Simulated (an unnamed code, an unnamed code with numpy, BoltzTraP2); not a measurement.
# SnO2 (Cassiterite): Seebeck coefficient, 300 K against p-type doping, fitted and tested on a withheld row

System: SnO2 (Cassiterite), 2 Sn and 4 O in the cell, space group P4_2/mnm. Cell as run: a = 4.738, b = 4.738, c = 3.187 Å, angles 90.0, 90.0, 90.0°, 6 atoms. From the study “SnO2 (Cassiterite): band edges, effective masses and transport”.

Method: DFT LDA, scalar-relativistic, plane waves, PAW (unnamed code). Settings shared by all rows: cutoff 420 eV, Gaussian occupations. Semilocal functionals usually give gaps that are too small, and light masses that are too light along with them. Spin–orbit coupling is left out, which can shift and split bands of the heavier elements.

Boltzmann transport in rigid bands with a constant relaxation time, without phonon drag. Mean of the diagonal.

Results; the value marked ? is withheld:

| p-type doping (cm⁻³) | Seebeck coefficient, 300 K (μV/K) |
| --- | --- |
| 1.000e17 | 737.0 |
| 1.000e18 | 538.8 |
| 3.000e18 | 444.6 |
| 1.000e19 | 342.3 |
| 3.000e19 | ? |
| 1.000e20 | 161.1 |
| 3.000e20 | 95.7 |
| 1.000e21 | 51.2 |

Fit the rows given and predict the Seebeck coefficient, 300 K at p-type doping = 3.000e19 cm⁻³.

**Law.** For a non-degenerate semiconductor the Seebeck coefficient moves by (k/e) ln 10 = 198 μV/K for each decade of carriers, a straight line in log10 n. Only rows with |S| over 200 μV/K (a picked bound, near the onset of degeneracy) and past any maximum of |S| are used. In symbols, S = c0 + c1 log10 n, with Seebeck coefficient, 300 K in μV/K.

**Fit.** Least squares on 4 rows: the means are 18.1193 for log10 n and 515.675 for the value; the sums about the means are Sxx = 2.17065 and Sxy = -428.603. So c1 = Sxy/Sxx = -197.454 and c0 = 515.675 − c1 × 18.1193 = 4093.39.

| p-type doping (cm⁻³) | log10 n | computed | fit | computed − fit |
| --- | --- | --- | --- | --- |
| 1.000e17 | 17 | 737.0 | 736.67 | 0.33 |
| 1.000e18 | 18 | 538.8 | 539.22 | -0.42 |
| 3.000e18 | 18.477 | 444.6 | 445.03 | -0.43 |
| 1.000e19 | 19 | 342.3 | 341.76 | 0.54 |

The slope is -197 μV/K a decade, 100 % of the non-degenerate 198.

**Prediction.** At p-type doping = 3.000e19 cm⁻³, log10 n = 19.477, so the law predicts 247.58 μV/K. The computed value is 251.8 μV/K, 4.22 above the prediction (1.7 % of it). The row lies beyond the fitted rows, so this is an extrapolation. The miss is 9.7 times the rms residual of the fit, 0.43.

Measured cost of this study's runs, whether or not they are used above (unnamed code, LDA, SnO2, 6 atoms, cutoff 420 eV), all on 4 threads of Arm Neoverse V2, shared host:

| run | k-mesh | dense mesh | wall time |
| --- | --- | --- | --- |
| SCF | 4×4×6 | – | 0.93 s |
| relaxation of atoms | 6×6×8 | – | 5.7 s |
| SCF, dense-mesh levels and bands, from a saved state | 6×6×8 | 10×10×16 | 5.7 s |
| SCF and states at listed k-points, from a saved state | 6×6×8 | – | 3.6 s |

[Hosts, paths, dates, database ids (printed as entryN), source tags and the programs' standing remarks are cut or masked in the printed files.]
